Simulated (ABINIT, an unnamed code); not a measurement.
Two runs on B2O3 (Cmc2_1).

```
B O
1.0
     3.90865   -2.30922    0.00000
     3.90865    2.30922    0.00000
     0.00000    0.00000    4.13343
B O
4 6
Direct
  0.32445 0.00556 0.43221
  0.67555 0.99444 0.93221
  0.00556 0.32445 0.93221
  0.99444 0.67555 0.43221
  0.24512 0.75488 0.49981
  0.75488 0.24512 0.99981
  0.66052 0.92112 0.58159
  0.33948 0.07888 0.08159
  0.92112 0.66052 0.08159
  0.07888 0.33948 0.58159
```

The cell and positions are those that the Materials Project relaxed with its own functionals (PBE, PBE+U or r2SCAN), kept fixed.

The first (ABINIT, G0W0 on LDA, norm-conserving files, 3×3×2 mesh, 73 bands, screening to 114.3 eV, Godby-Needs plasmon pole) moved the gap on the mesh from 8.48 eV to 11.30 eV.

Question: What gap does the second give (ABINIT, G0W0 on LDA, norm-conserving files, 3×3×2 mesh, 145 bands, screening to 176.9 eV, Godby-Needs plasmon pole)?

11.26 eV, that is −0.05 eV from the first. More bands and a higher cutoff deepen the correlation part, unequally for the two edges.

In the G0W0 run levels were corrected at 2 k points alone, so a gap called «on the mesh» is the least over those, and an edge elsewhere would be missed.

The 3×3×2 mesh is coarse for this cell, which bears on the long-range parts of exchange and screening.

Measured cost of this study's runs, whether or not they are used above (ABINIT, LDA, B2O3, 10 atoms, cutoff 36 Ha), all on 4 MPI ranks of Intel Xeon 6975P-C (Granite Rapids), shared host:

| run | k-mesh | bands | screening cutoff | frequencies | wall time |
| --- | --- | --- | --- | --- | --- |
| SCF | 6×6×6 | – | – | – | 85 s |
| states at fixed density | 3×3×2 | 159 | – | – | 66 s |
| screening | 3×3×2 | 73 | 4.2 Ha | plasmon pole | 43 s |
| G0W0 self-energy | 3×3×2 | 73 | 4.2 Ha | plasmon pole | 5.8 s |
| screening | 3×3×2 | 145 | 6.5 Ha | plasmon pole | 98 s |
| G0W0 self-energy | 3×3×2 | 145 | 6.5 Ha | plasmon pole | 23 s |

Each time is that of one step. Some steps read the files of earlier runs, which need not all be listed here.

[Paths, hosts, dates, memory and timing lines, banners, echoed tables and standing remarks are left out of the program output.]

[Logs are printed without paths, hosts, clocks, repeated set-up lines and the standing remarks that a program may print on its own settings, such as how far it seeks lower states.]

[Runs of the session that timed out or met a known fault of the program may be left out.]

[Hosts, paths, dates, database ids (printed as entryN), source tags and the programs' standing remarks are cut or masked in the printed files.]

[G0W0 gaps are taken among the corrected bands and points alone; a level outside them can change the order at an edge.]

[Where the unnamed code stands beside ABINIT at settings called matched, ABINIT's density can come from a denser mesh and the files from another edition; pairs whose starting gaps differed by over 0.03 eV were left out, so agreement reads better than it is.]
